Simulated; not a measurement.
# V_Li (site 1) (−1) in a 88-atom cell of Li5SbO5 (C2/m), part 2 of 2

One charge state (−1) of a vacancy in Li5SbO5 (C2/m), run in a cell of 88 host atoms with 1 Li taken out.

Plane-wave PAW DFT, PBEsol; relaxation and single points of a defect supercell at fixed charge in a uniform background.

So far: Starting point; Relaxing the atoms, PBEsol.

## Step 3: Levels and charges at this geometry

Level of this step: plane-wave PAW DFT, PBEsol; single point of a charged defect supercell on the structure relaxed with PBEsol.

The relaxed structure is kept and the sampling changed to a 2×2×2 shifted mesh. This run also reports how far each state near the gap is spread.

The sampling is now a 2×2×2 shifted mesh.

Input file qm1.point/input.yaml:

```yaml
crystal:
  checkpoint: "../qm1.relax.run"
  host: checkpoint
total_charge: -1
basis:
  ecutwfc: 420
  xc_grid: 2
hamiltonian:
  xc: pbesol
kpoints:
  mp_grid: { grid: [2, 2, 2], shift: [0.5, 0.5, 0.5] }
scf:
  occupations: { method: fermi_dirac, width: 0.01 }
  max_iter: 80
output:
  forces: true
  eigenvalues: true
  charged_corrections:
    epsilon: [3.28, 3.42, 3.24]
    static_epsilon: [[14.06, 0.0, 0.71], [0.0, 11.71, 0.0], [0.71, 0.0, 10.3]]
    defect_position: [0.655726, 0.655726, 0.569986]
  eigenstates: { localisation: true }
  populations: true
  band_densities: [{ bands: [v1, v1] }, { bands: [c1, c1] }]
  write_density: true
  write_potential: true
  volumetric_format: npy
  elf: true
checkpoint:
  read: "../qm1.relax.run"
  write: "../qm1.point.run"
  compress: false
  write_wavefunctions: false
  write_every: 100000
```

On the command line:

```sh
$ dft run input.yaml --threads 4 --pin off --max-ram 7536MiB --backend cpu --events-out ev --progress --plain --runs-dir out
```

Numbers of over 12 decimals in the logs are rounded to 6 here.

The log of the run:

```text
[...]
crystal.checkpoint: the structure is that of <dir>, a `relax` run, at its step 9: its result, under pbesol at a charge of -1 e; 87 atoms read, 0 with a starting moment; crystal.structure_sha256 for this input is
[...]
Crystal: 87 atoms, lattice volume = 855.080 Å³
Basis set: ecut = 420 eV, 16739 PW (Γ), exchange–correlation on 144×144×160 points (8 copies of the dense FFT grid, shifted against one another)
Bands: 326, of which v1, the nominal top of the filled ones, is band 239 counted from 1 (238 counted from 0)
Symmetry: 1 space group operations
[...]
k-points: 4 of 8 (time reversal used)
[...]
Stability of the state it starts from, as read at its close in the unpolarized treatment: not read negative (Ritz values of 1 − χ₀K, real part plus size of imaginary part, from 1.0 to 1.2, by its mixing steps under no symmetry)
[...]
iter 1 solved again at ethr=1.56e-6 eV; its pass at ethr=3.10e-3 eV (dr2=7.48e-3 eV) is discarded
[...]
SCF iter   7: F=-81672.656012 eV  HF=-81672.656012 eV  |F-HF|=7.22e-9  |Δ(HF+E_count)|=   2.75e-8  Δρ=2.44e-6  dr2=4.71e-8  ethr=2.09e-11  ⟨swp⟩=18.0  Hψ=9473  notcnv=0
SCF 1 converged in 7 iterations: F = -81672.656012 eV  dr2 = 4.71e-8
[...]
SCF converged after 7 iterations
Free energy (F): -81672.656012 eV
[...]
Internal energy: -81672.656012 eV  (E = F + TS)
E sigma→0 (E₀):  -81672.656012 eV
Fermi energy:    6.610340 eV
[...]
--- Forces (eV/Å), atoms counted from 1 ---
  atom   1  Li     0.00536343    -0.00265296     0.00673873
  atom   2  Li    -0.00081156    -0.00118891    -0.00138495
  [... 22 atoms left out ...]
  atom  25  Li    -0.00202001     0.00020253     0.00315714
  [... 12 atoms left out ...]
  atom  38  Li     0.00731609     0.00139756    -0.00898588
  [... 5 atoms left out ...]
  atom  44  O      0.02439259    -0.01043493    -0.00427576
  [... 2 atoms left out ...]
  atom  47  Li    -0.00592756    -0.00130354     0.00661618
  [... 12 atoms left out ...]
  atom  60  Li     0.00444917    -0.00148670    -0.00606673
  [... 5 atoms left out ...]
  atom  66  O      0.02282185     0.01219640    -0.00561088
  atom  67  Li     0.00616725     0.00368106     0.01305765
  [... 5 atoms left out ...]
  atom  73  O     -0.03612280     0.00358002     0.01971575
  [... 10 atoms left out ...]
  atom  84  O      0.00237134    -0.00223338     0.01067579
  [... 1 atom left out ...]
  atom  86  O     -0.02452948    -0.00104946    -0.02929966
  [... 1 atom left out ...]
  max |Σ_I F_I| component: 3.92e-5 eV/Å
--- Charged-cell corrections in eV (Makov–Payne, q = -1.000 e, ε = [3.280, 3.420, 3.240] of the electrons, [[14.060, 0.000, 0.710], [0.000, 11.710, 0.000], [0.710, 0.000, 10.300]] with the ions) ---
[...]
F Makov-Payne    = n/a  (the rows are of the electrons' constant alone; dft place-levels tells what screens the charge)
[...]
--- Band table (eV) ---
[...]
[... further k-points left out ...]
--- Löwdin populations: 87 sites ---
  site symbol       q [e]
     0     Li      2.2621
     1     Li      2.2481
  [... 22 atoms left out ...]
    24     Li      2.2646
  [... 12 atoms left out ...]
    37     Li      2.2627
  [... 5 atoms left out ...]
    43      O      7.0738
  [... 2 atoms left out ...]
    46     Li      2.2658
  [... 12 atoms left out ...]
    59     Li      2.2589
  [... 5 atoms left out ...]
    65      O      7.0807
    66     Li      2.2604
  [... 5 atoms left out ...]
    72      O      7.0716
  [... 10 atoms left out ...]
    83      O      6.9636
  [... 1 atom left out ...]
    85      O      7.0686
  [... 1 atom left out ...]
  spilling = 0.009577 (of n_electrons = 478.000000)
--- Band densities, each state counted as filled ---
  window                                       electrons  max residual (eV)  cut levels
  bands: [v1, v1]                               2.000000             2.9e-9           0
  bands: [c1, c1]                               2.000000             2.4e-4           0
```

It took 2.2 min on 4 threads of Arm Neoverse V1, shared host; peak memory 5 GiB.

The column dr2 measures how far the density is from self-consistency, as an energy; F and HF (Harris–Foulkes) agree once it is small.

Under PBEsol at a 2×2×2 shifted mesh the largest force component on this structure is 0.04 eV/Å.

From eigenstates.tsv, first k-point; energies on the run's zero. The participation number counts the atoms that a state is spread over, of 87; bands count from 0.

```tsv
spin	band	energy (eV)	occupation	participation	largest share on	share
both	233	4.711	2.00	31.2	O44	0.07
both	234	4.816	2.00	15.5	O41	0.12
both	235	4.832	2.00	16.0	O84	0.14
both	236	4.848	2.00	16.2	O41	0.13
both	237	4.856	2.00	17.9	O86	0.13
both	238	5.015	2.00	12.3	O19	0.14
both	239	8.417	0.00	51.0	Sb6	0.05
both	240	8.811	0.00	36.5	Sb28	0.07
both	241	8.838	0.00	47.1	Sb61	0.06
both	242	9.153	0.00	34.3	Sb17	0.07
both	243	9.947	0.00	26.1	Li13	0.08
```

Under PBEsol at the first k-point of a 2×2×2 shifted mesh, the highest filled state is spread over 12 of 87 atoms, and the lowest empty one, 3.40 eV above it, is spread over 51 of 87 atoms.

Löwdin populations of the atoms near the centre, and their excess over far atoms of the same element, which can also hold differences between inequivalent host sites (the log counts sites from 0):

```tsv
atom	distance from the centre (Å)	electrons	excess
O73	2.09	7.072	0.024
O86	2.22	7.069	0.021
O66	2.22	7.081	0.033
O44	2.23	7.074	0.026
O84	2.36	6.964	-0.084
Li60	2.51	2.259	-0.002
Li47	2.51	2.266	0.004
Li25	2.51	2.265	0.003
```

Smooth density of the highest filled band in the ab plane at fractional z = 0.570, through the centre, with atoms of Li and O within 0.45 Å of it.

Values in Å⁻³, 13 rows by 16 columns, each cell a mean:
```
0.00 0.00 0.00 0.00 0.00 0.02 0.06 0.02 0.00 0.00 0.00 0.00 0.00 0.00 0.00 0.00
0.00 0.00 0.00 0.00 0.00 0.00 0.01 0.05 0.01 0.00 0.00 0.00 0.00 0.00 0.00 0.00
0.00 0.00 0.00 0.00 0.00 0.00 0.00 0.00 0.01 0.00 0.00 0.02 0.02 0.00 0.00 0.00
0.00 0.00 0.00 0.00 0.00 0.00 0.00 0.00 0.00 0.00 0.00 0.01 0.03 0.01 0.00 0.00
0.00 0.00 0.00 0.00 0.00 0.00 0.00 0.00 0.01 0.00 0.00 0.00 0.00 0.00 0.00 0.00
0.00 0.00 0.00 0.00 0.00 0.00 0.00 0.00 0.00 0.01 0.00 0.00 0.00 0.00 0.00 0.00
0.00 0.00 0.00 0.00 0.00 0.01 0.02 0.01 0.00 0.00 0.00 0.00 0.00 0.01 0.03 0.00
0.01 0.00 0.00 0.00 0.00 0.01 0.12 0.04 0.00 0.00 0.00 0.00 0.00 0.00 0.03 0.04
0.05 0.01 0.00 0.00 0.00 0.00 0.01 0.02 0.00 0.00 0.00 0.00 0.00 0.00 0.00 0.03
0.01 0.00 0.00 0.01 0.01 0.00 0.00 0.00 0.00 0.00 0.00 0.00 0.00 0.00 0.00 0.00
0.00 0.00 0.00 0.00 0.00 0.00 0.00 0.00 0.00 0.00 0.00 0.00 0.00 0.00 0.00 0.00
0.00 0.00 0.00 0.00 0.00 0.00 0.00 0.00 0.00 0.00 0.00 0.00 0.00 0.00 0.00 0.00
0.00 0.00 0.00 0.00 0.01 0.05 0.02 0.00 0.00 0.00 0.00 0.00 0.00 0.00 0.00 0.00
```
Columns run along a (10.5 Å), rows up along b (10.5 Å). Atoms in or near the plane, at fractional coordinates: Li at (0.15, 0.15), O at (0.42, 0.43), Li at (0.16, 0.65), O at (0.41, 0.95), Li at (0.65, 0.16), O at (0.95, 0.41), O at (0.93, 0.92).

Smooth density of the lowest empty band in the ab plane at fractional z = 0.570, through the centre, with atoms of Li and O within 0.45 Å of it.

Ten even steps from '_' (0.00 × 1e-2 Å⁻³) to '@' (4.25 × 1e-2 Å⁻³), each cell a mean:
```
......________________==**..__......______________..++==__
____....________________====____....________________::@@++
..________________________..__________________________..--
__________________________________________________________
__________________________________________________________
__________________________________________________________
__________________________________________________________
__________________________________________________________
__________________________________________________________
______________________________________________________..__
______________________________________________________....
....____________________________________________________..
__....________________::--__________________________..::__
______________________..====________________________..**==
::________________________::..________________________..==
__________________________________________________________
__________________________________________________________
__________________________________________________________
__________________________________________________________
__________________________________________________________
__________________________________________________________
__________________________..________________________......
..________________________....________________________..::
....________________..::____....________________________..
```
Columns run along a (10.5 Å), rows up along b (10.5 Å). Atoms in or near the plane, at fractional coordinates: Li at (0.15, 0.15), O at (0.42, 0.43), Li at (0.16, 0.65), O at (0.41, 0.95), Li at (0.65, 0.16), O at (0.95, 0.41), O at (0.93, 0.92).

ELF in the ab plane at fractional z = 0.570, through the centre, with atoms of Li and O within 0.45 Å of it. It is the smooth field of the valence electrons, not physical close to the nuclei.

Values, 13 rows by 16 columns, each cell a mean:
```
0.30 0.22 0.24 0.11 0.20 0.74 0.63 0.63 0.29 0.21 0.17 0.07 0.15 0.72 0.70 0.61
0.67 0.21 0.16 0.16 0.07 0.22 0.70 0.80 0.60 0.18 0.24 0.39 0.26 0.21 0.68 0.74
0.60 0.24 0.14 0.48 0.47 0.15 0.10 0.37 0.46 0.16 0.19 0.69 0.80 0.45 0.14 0.46
0.06 0.18 0.31 0.25 0.53 0.34 0.09 0.07 0.05 0.04 0.03 0.31 0.69 0.67 0.21 0.06
0.24 0.19 0.77 0.44 0.10 0.17 0.15 0.24 0.24 0.07 0.01 0.02 0.12 0.26 0.19 0.18
0.31 0.38 0.17 0.15 0.21 0.42 0.26 0.23 0.31 0.30 0.08 0.03 0.18 0.29 0.24 0.22
0.22 0.29 0.29 0.09 0.34 0.80 0.69 0.41 0.22 0.26 0.19 0.05 0.22 0.72 0.71 0.43
0.52 0.21 0.16 0.10 0.08 0.54 0.69 0.67 0.45 0.18 0.17 0.15 0.07 0.46 0.77 0.62
0.79 0.40 0.14 0.32 0.27 0.10 0.43 0.75 0.71 0.21 0.32 0.66 0.56 0.16 0.40 0.75
0.34 0.21 0.07 0.31 0.56 0.31 0.06 0.15 0.22 0.10 0.15 0.68 0.84 0.63 0.12 0.17
0.09 0.26 0.71 0.16 0.20 0.25 0.13 0.16 0.13 0.27 0.78 0.29 0.51 0.58 0.23 0.11
0.32 0.23 0.39 0.37 0.18 0.25 0.17 0.24 0.37 0.26 0.34 0.40 0.08 0.17 0.16 0.20
0.24 0.38 0.27 0.05 0.43 0.78 0.57 0.27 0.24 0.35 0.22 0.05 0.29 0.67 0.50 0.25
```
Columns run along a (10.5 Å), rows up along b (10.5 Å). Atoms in or near the plane, at fractional coordinates: Li at (0.15, 0.15), O at (0.42, 0.43), Li at (0.16, 0.65), O at (0.41, 0.95), Li at (0.65, 0.16), O at (0.95, 0.41), O at (0.93, 0.92).

From the caveats of place-levels on the PBEsol run of this state at a 2×2×2 shifted mesh, each cut to its opening words:

- charge −1: it parts from the run at its places by a charge that spreads by about 2.3 Å along one vector (1.3 Å or more is wide), by its potential at epsilon [3.28, 3.42, [...]
- charge −1: the far atoms show a dipole or second moment of the defect's charge, for which the correction takes or leaves out 0.143 eV: further moments aren't read, and [...]
- charge −1: its displacements don't fall off away from the defect: farther atoms stand 0.083 Å off the host's places

## Step 4: Summary of results

```json
{
  "charge": "−1",
  "total moment": "none, the run has no spin polarisation",
  "energy gained in the first finished relaxation of this state as set up": "1.94 eV, from the randomly displaced start",
  "largest displacement from the ideal sites": "0.25 Å",
  "atoms nearest to the centre": "O 2.09, O 2.22, O 2.22, O 2.23, O 2.36, Li 2.51, Li 2.51, Li 2.51, Li 2.56 Å",
  "highest filled state at the first k-point": "spread over 12 of 87 atoms",
  "lowest empty state at the first k-point": "3.40 eV above it, spread over 51 of 87 atoms"
}
```

What this shows: At charge −1 the cell relaxes by 1.94 eV from its start (a figure that depends in part on that start) in its first finished relaxation; after the last one (PBEsol) atoms stand up to 0.25 Å from the ideal sites; at the first k-point the highest filled state is spread over 12 of 87 atoms and the lowest empty one lies 3.40 eV above it. place-levels (PBEsol) holds charge −1 at 0 μB, and puts (0/−1) at 0.13 eV above the valence top, with a gap of 3.13 eV. The energy fell by 1.941 eV from the randomly displaced start; against the sites as typed, O19 ends farthest off, by 0.25 Å, once the mean shift is taken out. Against a neutral run at the same places, place-levels reads the difference in charge as wide (2.34 Å where it is widest against the cell, wide from 1.28 Å); the carrier so read can be that of either run. Limits: the images are only 8.1 Å apart; PBEsol makes the gap too small and tends to spread out bound carriers; spin–orbit coupling, which can matter with heavy atoms, is left out.

[Logs are printed without paths, hosts, clocks, repeated set-up lines and the standing remarks that a program may print on its own settings, such as how far it seeks lower states.]

[Hosts, paths, dates, database ids (printed as entryN), source tags and the programs' standing remarks are cut or masked in the printed files.]

[A defect's name tells the site on which it was built; relaxed atoms can leave that site.]

[For some hosts the program warned that the k-mesh of the response run may be too coarse for force constants and the static dielectric constant; such warnings are not shown here.]
